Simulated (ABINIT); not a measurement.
# AlPO4 (P6_3mc): bands and cutoff in G0W0 with ABINIT

Wanted: a converged G0W0 gap of AlPO4 (P6_3mc), or an estimate of the limit.

Program: ABINIT 10.8.3. Level of theory: LDA and many-body steps on it, plane waves. Results are calculated unless marked as measured.

Most raw output is cut from this account.

## (1) The structure

Symmetry: P6_3mc, No. 186, hexagonal system. The conventional cell has a = 5.286 Å, b = 5.286 Å, c = 8.629 Å, α = 90.00°, β = 90.00°, γ = 120.00°. Nearest to Al lie 4 O at 1.72 Å. P has 4 O at 1.51 Å nearest. O has 1 P at 1.51 Å and 1 Al at 1.72 Å nearest. Nearest to O lie 1 P at 1.51 Å and 1 Al at 1.72 Å. Farther neighbours and most contacts between anions are not listed.

The cell and positions are those that the Materials Project relaxed with its own functionals (PBE, PBE+U or r2SCAN), kept fixed.

## (2) Empty states on the mesh, 3×3×2 mesh, 533 bands

This step: ABINIT 10.8.3; DFT, LDA, plane waves, norm-conserving pseudopotentials.

The sums over transitions need many empty states on a uniform mesh; this step solves for them.

run.abi reads:

```
acell 3*1.0 Angstrom
rprim 
  5.286038595291 -0.000000000023 0.000000000000
  -2.643019297626 4.577843708919 0.000000000000
  0.000000000000 0.000000000000 8.629421130000
ntypat 3
znucl 13 15 8
natom 12
typat 1 1 2 2 3 3 3 3 3 3 3 3
xred 
  0.333333333333 0.666666666667 0.061953480000
  0.666666666667 0.333333333333 0.561953480000
  0.666666666667 0.333333333333 0.936991050000
  0.333333333333 0.666666666667 0.436991050000
  0.021461586667 0.510730793333 0.495434450000
  0.510730793333 0.021461586667 0.995434450000
  0.978538413333 0.489269206667 0.995434450000
  0.333333333333 0.666666666667 0.261550200000
  0.666666666667 0.333333333333 0.761550200000
  0.489269206667 0.510730793333 0.495434450000
  0.489269206667 0.978538413333 0.495434450000
  0.510730793333 0.489269206667 0.995434450000
pp_dirpath "pseudos"
pseudos "Al.upf, P.upf, O.upf"
ecut 36
ngkpt 3 3 2
nshiftk 1
shiftk 0 0 0
kptopt 1
chksymbreak 0
iscf -2
irdden 1
istwfk *1
nband 533
nbdbuf 48
tolwfr 1e-09
nstep 60
prtvol 0
indata_prefix "in"
outdata_prefix "out"
tmpdata_prefix "tmp"
```

Run with:

```sh
$ OMP_NUM_THREADS=1 mpirun -n 6 abinit run.abi > log
```

It took 14 min on 6 MPI ranks of Arm Neoverse V1, shared host; peak memory 1.7 GiB.

This step gave:

```yaml
gap: 5.343 eV
k_of_the_valence_top: 0, 0, 0
k_of_the_conduction_bottom: 0, 0, 0
least_direct_gap: 5.343 eV
k_points_computed: 6
lowest_point_of_the_top_converged_band_above_the_valence_top: 94.0341 eV
```

On this mesh the gap is 5.343 eV.

The density comes from a self-consistent run that is not shown.

## (3) Screening, 3×3×2 mesh, 121 bands, screening to 68.6 eV

The RPA dielectric matrix is built and inverted for each q.

This step: RPA screening on LDA, plane waves, norm-conserving pseudopotentials.

Changes to run.abi since step 2:

```diff
@@ -30,10 +30,11 @@
 chksymbreak 0
-iscf -2
-irdden 1
 istwfk *1
-nband 533
-nbdbuf 48
-tolwfr 1e-09
-nstep 60
-prtvol 0
+occopt 1
+irdwfk 1
+optdriver 3
+nband 121
+ecuteps 2.52
+inclvkb 2
+awtr 1
+symchi 1
 indata_prefix "in"
```

Run with:

```sh
$ OMP_NUM_THREADS=1 mpirun -n 8 abinit run.abi > log
```

Run time: 72 s. Hardware: 8 MPI ranks; peak memory 4.3 GiB.

Numbers from this step:

```
ε∞ with local fields, on this mesh, along the program's q direction : 1.958
the same without local fields                                       : 2.102
plasma frequency                                                    : 20.56 eV
plane waves in the screening matrix                                 : 287
```

Local fields lower ε∞ by 7 %. On a Γ-centred mesh this coarse the value itself is usually too large, while a short band sum pulls it down.

## (4) 121 bands, 68.6 eV

The self-energy is evaluated for the states that the input lists, and the levels follow from it, in one-shot runs by the linearised quasiparticle equation.

This step: G0W0 on LDA, plane waves, norm-conserving pseudopotentials.

Changes to run.abi since step 3:

```diff
@@ -33,8 +33,17 @@
 irdwfk 1
-optdriver 3
+optdriver 4
 nband 121
+gwcalctyp 0
+ecutsigx 36
+symsigma 1
+nkptgw 2
+kptgw 
+  0.0000000000 0.0000000000 0.0000000000
+  0.0000000000 0.0000000000 0.5000000000
+bdgw 
+  31 34
+  31 34
 ecuteps 2.52
-inclvkb 2
-awtr 1
-symchi 1
+irdscr 1
+ppmodel 1
 indata_prefix "in"
```

Wall time 8.6 s (8 MPI ranks); peak memory 2.4 GiB.

Numbers from this step:

```
G0W0 gap on the points computed              : 8.331 eV
starting gap on the mesh                     : 5.343 eV
k of the valence top                         : 0, 0, 0
k of the conduction bottom                   : 0, 0, 0
Z at the valence top                         : 0.825
Z at the conduction bottom                   : 0.896
least direct G0W0 gap on the computed points : 8.331 eV
```

The gap on the mesh goes from 5.34 eV to 8.33 eV, a correction of +2.99 eV.

## (5) Screening, 3×3×2 mesh, 168 bands, screening to 90.6 eV

This step: RPA screening on LDA, plane waves, norm-conserving pseudopotentials.

Changes to run.abi since step 4:

```diff
@@ -33,17 +33,8 @@
 irdwfk 1
-optdriver 4
-nband 121
-gwcalctyp 0
-ecutsigx 36
-symsigma 1
-nkptgw 2
-kptgw 
-  0.0000000000 0.0000000000 0.0000000000
-  0.0000000000 0.0000000000 0.5000000000
-bdgw 
-  31 34
-  31 34
-ecuteps 2.52
-irdscr 1
-ppmodel 1
+optdriver 3
+nband 168
+ecuteps 3.33
+inclvkb 2
+awtr 1
+symchi 1
 indata_prefix "in"
```

Elapsed: 1.9 min, on 8 MPI ranks; peak memory 4.9 GiB.

This step gave:

```
ε∞ with local fields, on this mesh, along the program's q direction : 1.962
the same without local fields                                       : 2.122
plasma frequency                                                    : 20.56 eV
plane waves in the screening matrix                                 : 391
```

## (6) 168 bands, 90.6 eV

This step: G0W0 on LDA, plane waves, norm-conserving pseudopotentials.

Changes to run.abi since step 5:

```diff
@@ -33,8 +33,17 @@
 irdwfk 1
-optdriver 3
+optdriver 4
 nband 168
+gwcalctyp 0
+ecutsigx 36
+symsigma 1
+nkptgw 2
+kptgw 
+  0.0000000000 0.0000000000 0.0000000000
+  0.0000000000 0.0000000000 0.5000000000
+bdgw 
+  31 34
+  31 34
 ecuteps 3.33
-inclvkb 2
-awtr 1
-symchi 1
+irdscr 1
+ppmodel 1
 indata_prefix "in"
```

Run time: 13 s. Hardware: 8 MPI ranks; peak memory 2.5 GiB.

Numbers from this step:

```yaml
g0w0_gap_on_the_points_computed: 8.253 eV
starting_gap_on_the_mesh: 5.343 eV
k_of_the_valence_top: 0, 0, 0
k_of_the_conduction_bottom: 0, 0, 0
z_at_the_valence_top: 0.822
z_at_the_conduction_bottom: 0.895
least_direct_g0w0_gap_on_the_computed_points: 8.253 eV
```

Against G0W0 in ABINIT (3×3×2 mesh, 121 bands, screening to 68.6 eV, Godby-Needs plasmon pole), the gap moves by −0.078 eV.

## (7) Screening, 3×3×2 mesh, 242 bands, screening to 120.8 eV

This step: RPA screening on LDA, plane waves, norm-conserving pseudopotentials.

Changes to run.abi since step 6:

```diff
@@ -33,17 +33,8 @@
 irdwfk 1
-optdriver 4
-nband 168
-gwcalctyp 0
-ecutsigx 36
-symsigma 1
-nkptgw 2
-kptgw 
-  0.0000000000 0.0000000000 0.0000000000
-  0.0000000000 0.0000000000 0.5000000000
-bdgw 
-  31 34
-  31 34
-ecuteps 3.33
-irdscr 1
-ppmodel 1
+optdriver 3
+nband 242
+ecuteps 4.44
+inclvkb 2
+awtr 1
+symchi 1
 indata_prefix "in"
```

The job ended after 3.6 min (8 MPI ranks; peak memory 5.5 GiB).

This step gave:

| Quantity | Value |
| --- | --- |
| ε∞ with local fields, on this mesh, along the program's q direction | 1.954 |
| the same without local fields | 2.134 |
| plasma frequency | 20.56 eV |
| plane waves in the screening matrix | 627 |

## (8) 242 bands, 120.8 eV

This step: G0W0 on LDA, plane waves, norm-conserving pseudopotentials.

Changes to run.abi since step 7:

```diff
@@ -33,8 +33,17 @@
 irdwfk 1
-optdriver 3
+optdriver 4
 nband 242
+gwcalctyp 0
+ecutsigx 36
+symsigma 1
+nkptgw 2
+kptgw 
+  0.0000000000 0.0000000000 0.0000000000
+  0.0000000000 0.0000000000 0.5000000000
+bdgw 
+  31 34
+  31 34
 ecuteps 4.44
-inclvkb 2
-awtr 1
-symchi 1
+irdscr 1
+ppmodel 1
 indata_prefix "in"
```

The job ended after 33 s (8 MPI ranks; peak memory 3.8 GiB; 4.4 min of CPU time).

This step gave:

```yaml
g0w0_gap_on_the_points_computed: 8.316 eV
starting_gap_on_the_mesh: 5.343 eV
k_of_the_valence_top: 0, 0, 0
k_of_the_conduction_bottom: 0, 0, 0
least_direct_g0w0_gap_on_the_computed_points: 8.316 eV
```

Against G0W0 in ABINIT (3×3×2 mesh, 168 bands, screening to 90.6 eV, Godby-Needs plasmon pole), the gap moves by +0.063 eV.

## (9) Screening, 3×3×2 mesh, 344 bands, screening to 157 eV

This step: RPA screening on LDA, plane waves, norm-conserving pseudopotentials.

Changes to run.abi since step 8:

```diff
@@ -33,17 +33,8 @@
 irdwfk 1
-optdriver 4
-nband 242
-gwcalctyp 0
-ecutsigx 36
-symsigma 1
-nkptgw 2
-kptgw 
-  0.0000000000 0.0000000000 0.0000000000
-  0.0000000000 0.0000000000 0.5000000000
-bdgw 
-  31 34
-  31 34
-ecuteps 4.44
-irdscr 1
-ppmodel 1
+optdriver 3
+nband 344
+ecuteps 5.77
+inclvkb 2
+awtr 1
+symchi 1
 indata_prefix "in"
```

Run time: 7.1 min. Hardware: 8 MPI ranks; peak memory 7.4 GiB; 57 min of CPU time.

This step gave:

```
ε∞ with local fields, on this mesh, along the program's q direction : 1.949
the same without local fields                                       : 2.140
plasma frequency                                                    : 20.56 eV
plane waves in the screening matrix                                 : 941
```

## (10) 344 bands, 157 eV

This step: G0W0 on LDA, plane waves, norm-conserving pseudopotentials.

Changes to run.abi since step 9:

```diff
@@ -33,8 +33,17 @@
 irdwfk 1
-optdriver 3
+optdriver 4
 nband 344
+gwcalctyp 0
+ecutsigx 36
+symsigma 1
+nkptgw 2
+kptgw 
+  0.0000000000 0.0000000000 0.0000000000
+  0.0000000000 0.0000000000 0.5000000000
+bdgw 
+  31 34
+  31 34
 ecuteps 5.77
-inclvkb 2
-awtr 1
-symchi 1
+irdscr 1
+ppmodel 1
 indata_prefix "in"
```

Wall time 91 s (8 MPI ranks); peak memory 6.8 GiB.

Numbers from this step:

- G0W0 gap on the points computed: 8.397 eV
- starting gap on the mesh: 5.343 eV
- k of the valence top: 0, 0, 0
- k of the conduction bottom: 0, 0, 0
- least direct G0W0 gap on the computed points: 8.397 eV

Against G0W0 in ABINIT (3×3×2 mesh, 242 bands, screening to 120.8 eV, Godby-Needs plasmon pole), the gap moves by +0.081 eV.

## (11) Screening, 3×3×2 mesh, 485 bands, screening to 201.4 eV

This step: RPA screening on LDA, plane waves, norm-conserving pseudopotentials.

Changes to run.abi since step 10:

```diff
@@ -33,17 +33,8 @@
 irdwfk 1
-optdriver 4
-nband 344
-gwcalctyp 0
-ecutsigx 36
-symsigma 1
-nkptgw 2
-kptgw 
-  0.0000000000 0.0000000000 0.0000000000
-  0.0000000000 0.0000000000 0.5000000000
-bdgw 
-  31 34
-  31 34
-ecuteps 5.77
-irdscr 1
-ppmodel 1
+optdriver 3
+nband 485
+ecuteps 7.4
+inclvkb 2
+awtr 1
+symchi 1
 indata_prefix "in"
```

Wall time 16 min (8 MPI ranks); peak memory 8.9 GiB; 2.1 h of CPU time.

Numbers from this step:

```
ε∞ with local fields, on this mesh, along the program's q direction : 1.947
the same without local fields                                       : 2.142
plasma frequency                                                    : 20.56 eV
plane waves in the screening matrix                                 : 1351
```

## (12) 485 bands, 201.4 eV

This step: G0W0 on LDA, plane waves, norm-conserving pseudopotentials.

Changes to run.abi since step 11:

```diff
@@ -33,8 +33,17 @@
 irdwfk 1
-optdriver 3
+optdriver 4
 nband 485
+gwcalctyp 0
+ecutsigx 36
+symsigma 1
+nkptgw 2
+kptgw 
+  0.0000000000 0.0000000000 0.0000000000
+  0.0000000000 0.0000000000 0.5000000000
+bdgw 
+  31 34
+  31 34
 ecuteps 7.4
-inclvkb 2
-awtr 1
-symchi 1
+irdscr 1
+ppmodel 1
 indata_prefix "in"
```

Run time: 4.2 min. Hardware: 8 MPI ranks; peak memory 11 GiB.

Numbers from this step:

```
G0W0 gap on the points computed              : 8.484 eV
starting gap on the mesh                     : 5.343 eV
k of the valence top                         : 0, 0, 0
k of the conduction bottom                   : 0, 0, 0
least direct G0W0 gap on the computed points : 8.484 eV
```

Against G0W0 in ABINIT (3×3×2 mesh, 344 bands, screening to 157 eV, Godby-Needs plasmon pole), the gap moves by +0.087 eV.

## (13) Side by side

Times are wall times on 8 MPI ranks of Arm Neoverse V1, shared host, good to a factor of about two. A run's time includes the screening step that it read.

```
                run   mesh  bands  screening cutoff (eV)  DFT gap (eV)  gap on the mesh (eV)  direct (eV)  ε∞ used     time
 121 bands, 68.6 eV  3×3×2    121                   68.6         5.343                 8.331        8.331     1.96     81 s
 168 bands, 90.6 eV  3×3×2    168                   90.6         5.343                 8.253        8.253     1.96  2.2 min
242 bands, 120.8 eV  3×3×2    242                  120.8         5.343                 8.316        8.316     1.95  4.2 min
  344 bands, 157 eV  3×3×2    344                    157         5.343                 8.397        8.397     1.95  8.6 min
485 bands, 201.4 eV  3×3×2    485                  201.4         5.343                 8.484        8.484     1.95   20 min
```

## (14) What came out

```yaml
121_bands_68p6_ev: 8.331 eV
168_bands_90p6_ev: 8.253 eV
242_bands_120p8_ev: 8.316 eV
344_bands_157_ev: 8.397 eV
485_bands_201p4_ev: 8.484 eV
known_limits: not at the basis limit; coarse k mesh
```

**Reading.** From the first rung to the last the gap moves by +0.15 eV for 15 times the time. The steps are not yet shrinking, so no limit is drawn. In the G0W0 runs levels were corrected at 2 k points alone, so a gap called «on the mesh» is the least over those, and an edge elsewhere would be missed. The 3×3×2 mesh is coarse for this cell, which bears on the long-range parts of exchange and screening.

[Paths, hosts, dates, memory and timing lines, banners, echoed tables and standing remarks are left out of the program output.]

[Logs are printed without paths, hosts, clocks, repeated set-up lines and the standing remarks that a program may print on its own settings, such as how far it seeks lower states.]

[Runs of the session that timed out or met a known fault of the program may be left out.]

[Hosts, paths, dates, database ids (printed as entryN), source tags and the programs' standing remarks are cut or masked in the printed files.]

[G0W0 gaps are taken among the corrected bands and points alone; a level outside them can change the order at an edge.]

[Where the unnamed code stands beside ABINIT at settings called matched, ABINIT's density can come from a denser mesh and the files from another edition; pairs whose starting gaps differed by over 0.03 eV were left out, so agreement reads better than it is.]
